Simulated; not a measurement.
# Collinear magnetic orders of EuS

Wanted: the moments of EuS and the energy of each order that was tried.

Program: an electronic-structure code. Level of theory: PBE with U = 6 eV on Eu f; plane-wave spin-polarised DFT, collinear, PAW, self-consistent single point; PAW set soft_1. Results are calculated unless marked as measured.

Report form: the programs' logs are mostly left out.

The database entry behind the starting cell differs from later determinations by our own check (0.1 to 0.3 % short, probably kX units), so it need not match the best structure at ambient conditions.

### Step 1. The structure

It takes space group Fm-3m (No. 225, cubic). Conventional cell: a = 5.957 Å, b = 5.957 Å, c = 5.957 Å, α = 90.00°, β = 90.00°, γ = 90.00°. Nearest to Eu lie 6 S at 2.98 Å. Nearest to S lie 6 Eu at 2.98 Å. Farther neighbours and most contacts between anions are not listed.

### Step 2. Start 1: ferro +

The density is converged from the given moments; the state reached depends on that start.

All moments start parallel, the simplest order.

input.yaml

```yaml
crystal:
  lattice:
    - [0.0, 2.9785, 2.9785]
    - [2.9785, 0.0, 2.9785]
    - [2.9785, 2.9785, 0.0]
  atoms:
    - { symbol: Eu, position: [0.0, 0.0, 0.0], spin: 7.0 }
    - { symbol: S, position: [0.5, 0.5, 0.5] }
magnetization:
  spin_polarized: true
kpoints:
  mp_grid: { grid: [8, 8, 8] }
hamiltonian:
  xc: pbe
  hubbard:
    sites: [{ species: Eu, l: f, u_eff: 6.0 }]
    projectors: ortho-atomic
  pseudopotentials: { kind: paw, paw: { folder: soft_1 } }
scf:
  occupations: { method: fermi_dirac, width: 0.05 }
  lower_state_search: "off"
checkpoint:
  write: ground.run
  compress: false
  write_wavefunctions: false
  write_every: 100000
output:
  write_density: true
  write_potential: true
  elf: true
  volumetric_format: npy
```

On the command line:

```console
$ dft run input.yaml --threads 4 --pin off --max-ram 8192MiB --backend cpu --events-out ev --progress --plain --runs-dir out
```

Wall time 2.8 s (4 threads of Arm Neoverse N1, shared host); peak memory 0.33 GiB.

Site moment by atom:

```tsv
atom	site moment (μB)
Eu1	6.87
S2	-0.06
```

The run ends ferromagnetic, with moments up to 6.87 μB.

Spin density in the ac plane of the conventional cell at fractional y = 0.000, with atoms of Eu and S within 0.2 Å of it.

Ten even steps from '0' (0 e/Å³) to '9' (14 e/Å³), each cell a mean:
```
72000000000000015
10000000000000001
00000000000000000
00000000000000000
00000000000000000
00000000000000000
00000000100000000
00000002640000000
00000003961000000
00000001320000000
00000000000000000
00000000000000000
00000000000000000
00000000000000000
00000000000000000
31000000000000002
93000000000000017
```
Columns run along a (6.0 Å), rows up along c (6.0 Å), edges of the conventional cell, whose origin can differ from the input's. Atoms in or near the plane, at fractional coordinates: Eu at (0.00, 0.00), Eu at (0.50, 0.50), S at (0.50, 0.00), S at (0.00, 0.50).

Valence density in the ac plane of the conventional cell at fractional y = 0.000, with atoms of Eu and S within 0.2 Å of it. It is the smooth field of the valence electrons, not physical close to the nuclei.

Ten steps, logarithmic in the rise over the least value, from '_' (0 e/Å³) to '@' (16 e/Å³), each cell a mean:
```
@@##++::..::--==----==--....--**%%
##++--..__..--======--::....::==**
==--..______..::----::..____..::--
....__________........________....
....__________......__________....
--::..______..--==--::..____..::--
====--..__..--++##**==::__..::--==
--==--::..::++##@@%%**--....--==--
::==--::..::++%%@@@@##==....--==--
====--::..::==##%%##++--....::====
----::..__..::==++++--..____..----
::::..______..::::::..________..::
....__________......____________..
::::..______..::::::..________..::
++==::..__..::--------..____..--++
%%**==::..::--========::....--++##
@@%%++::..::--==::--==--....==##@@
```
Columns run along a (6.0 Å), rows up along c (6.0 Å), edges of the conventional cell, whose origin can differ from the input's. Atoms in or near the plane, at fractional coordinates: Eu at (0.00, 0.00), Eu at (0.50, 0.50), S at (0.50, 0.00), S at (0.00, 0.50).

ELF in the ac plane of the conventional cell at fractional y = 0.000, with atoms of Eu and S within 0.2 Å of it. It is the smooth field of the valence electrons, not physical close to the nuclei.

Ten even steps from '0' (0.05) to '9' (0.85), each cell a mean:
```
37732796139941684
88611799899940478
65201589999720146
11000234544200001
44310001110000244
99851025653102799
89971168887304999
16972377358514993
05972386038615981
58971278678514996
99961147876203899
87630012331002577
22100011221100112
32000367777510013
87401699999830267
68722798569941587
16832895018941683
```
Columns run along a (6.0 Å), rows up along c (6.0 Å), edges of the conventional cell, whose origin can differ from the input's. Atoms in or near the plane, at fractional coordinates: Eu at (0.00, 0.00), Eu at (0.50, 0.50), S at (0.50, 0.00), S at (0.00, 0.50).

### Step 3. Run 2 (antiferro q=(0,1/2,1/2) +−)

Wavevectors q are in fractions of the reciprocal vectors of the first cell as typed.

Opposed moments come next; the k mesh has the same density, so that energies compare.

This order needs a doubled cell of 4 atoms.

input.yaml, the sections that differ from step 2:

```yaml
crystal:
  lattice:
    - [0.0, 2.9785, 2.9785]
    - [5.957, 0.0, 5.957]
    - [5.957, 2.9785, 2.9785]
  atoms:
    - { symbol: Eu, position: [0.0, 0.0, 0.0], spin: 7.0 }
    - { symbol: Eu, position: [0.0, 0.5, 0.0], spin: -7.0 }
    - { symbol: S, position: [0.5, 0.0, 0.5] }
    - { symbol: S, position: [0.5, 0.5, 0.5] }
kpoints:
  mp_grid: { grid: [8, 4, 8] }
# magnetization, hamiltonian, scf, checkpoint: as in step 2
# output: removed
```

The job ended after 8.4 s (4 threads; peak memory 0.57 GiB).

Site moment by atom:

```tsv
atom	site moment (μB)
Eu1	6.86
Eu2	-6.86
S3	0.02
S4	-0.02
```

The run ends antiferromagnetic, with moments up to 6.86 μB, 3.64 meV an atom above the first run in free energy.

### Step 4. Run 3 (antiferro q=(0,0,1/2) +−)

The cell is doubled to 4 atoms to hold this order.

This run holds the same structure in another cell (b 8.424 → 4.212 Å, c 7.296 → 8.424 Å, α 30.0 → 60.0°, β 54.7 → 60.0°).

input.yaml, the sections that differ from step 3:

```yaml
crystal:
  lattice:
    - [0.0, 2.9785, 2.9785]
    - [2.9785, 0.0, 2.9785]
    - [5.957, 5.957, 0.0]
  atoms:
    - { symbol: Eu, position: [0.0, 0.0, 0.0], spin: 7.0 }
    - { symbol: Eu, position: [0.0, 0.0, 0.5], spin: -7.0 }
    - { symbol: S, position: [0.5, 0.5, 0.25] }
    - { symbol: S, position: [0.5, 0.5, 0.75] }
kpoints:
  mp_grid: { grid: [8, 8, 4] }
# magnetization, hamiltonian, scf, checkpoint: as in step 3
```

Run time: 5.5 s. Hardware: 4 threads; peak memory 0.56 GiB.

Site moment by atom:

```tsv
atom	site moment (μB)
Eu1	6.87
Eu2	-6.87
S3	0.00
S4	0.00
```

The run ends antiferromagnetic, with moments up to 6.87 μB, 2.29 meV an atom above the first run in free energy.

### Step 5. Energies of the orders

Lowest of the starts tried; no proof of the ground state. Ranking, by row:

```tsv
typed order	final state	order kept	energy over the lowest (meV an atom)	energy (meV a magnetic atom)	largest moment (μB)	net moment (μB a cell)	atoms
ferro +	ferromagnetic	yes	0	0	6.87	7	2
antiferro q=(0,0,1/2) +-	antiferromagnetic	yes	2.287	4.574	6.871	0	4
antiferro q=(0,1/2,1/2) +-	antiferromagnetic	yes	3.637	7.273	6.864	0	4
```

### Step 6. Against a Heisenberg model

Couplings from a run on the lowest state (constrained moments), the nearest shells, then any above a tenth of the largest J:

```tsv
pair	distance (Å)	mean J (meV)	range within the shell (meV)
Eu–Eu	4.21	0.505	0
Eu–Eu	5.96	-0.0916	0
Eu–Eu	7.30	0.00112	0
Eu–Eu	8.42	0.00780	0
Eu–Eu	9.42	0.00166	0
Eu–Eu	10.32	4.0e-5	0
```

With E = −Σ J e·e over ordered pairs, summed pair by pair out to 11.14 Å, the orders cost (meV a magnetic atom):

```tsv
typed order	self-consistent	from the couplings
ferro +	0.0	0.0
antiferro q=(0,0,1/2) +-	4.6	5.0
antiferro q=(0,1/2,1/2) +-	7.3	8.2
```

### Step 7. Outcome

| Quantity | Value |
| --- | --- |
| lowest state found | ferromagnetic (typed ferro +) |
| largest site moment in that state | 6.87 μB |
| net moment a cell in that state | 7 μB |
| next state | antiferromagnetic, 4.57 meV a magnetic atom higher |

What this shows: Of the runs that finished, the ferromagnetic state from the start «ferro +» lies lowest, with moments up to 6.87 μB, 4.6 meV a magnetic atom below the next, an antiferromagnetic state. The moments on Eu change by no more than 1 % between the orders, so they keep their size. The couplings rank the orders as the self-consistent runs do; the largest miss is 0.897 meV, on an order at 7.27 meV.

**Limits.** Only 3 distinct collinear end states were compared; further patterns, canted and longer-period orders are not in the ranking. The cell is a database entry; whether it is the phase that this substance takes at low temperature was not checked, so the results belong to this structure alone. The program's own search for lower states was off in the run that this rests on. The 4f shell is half filled, so it carries no orbital moment to first order.

[Logs and program files are shortened in this print: banners, set-up blocks, solver, clock and traceback lines can be left out without a mark of their own.]

[Logs are printed without paths, hosts, clocks, repeated set-up lines and the standing remarks that a program may print on its own settings, such as how far it seeks lower states.]

[Hosts, paths, dates, database ids (printed as entryN), source tags and the programs' standing remarks are cut or masked in the printed files.]

[Where a cell is said to come from a database of computed structures, the database is the Materials Project.]
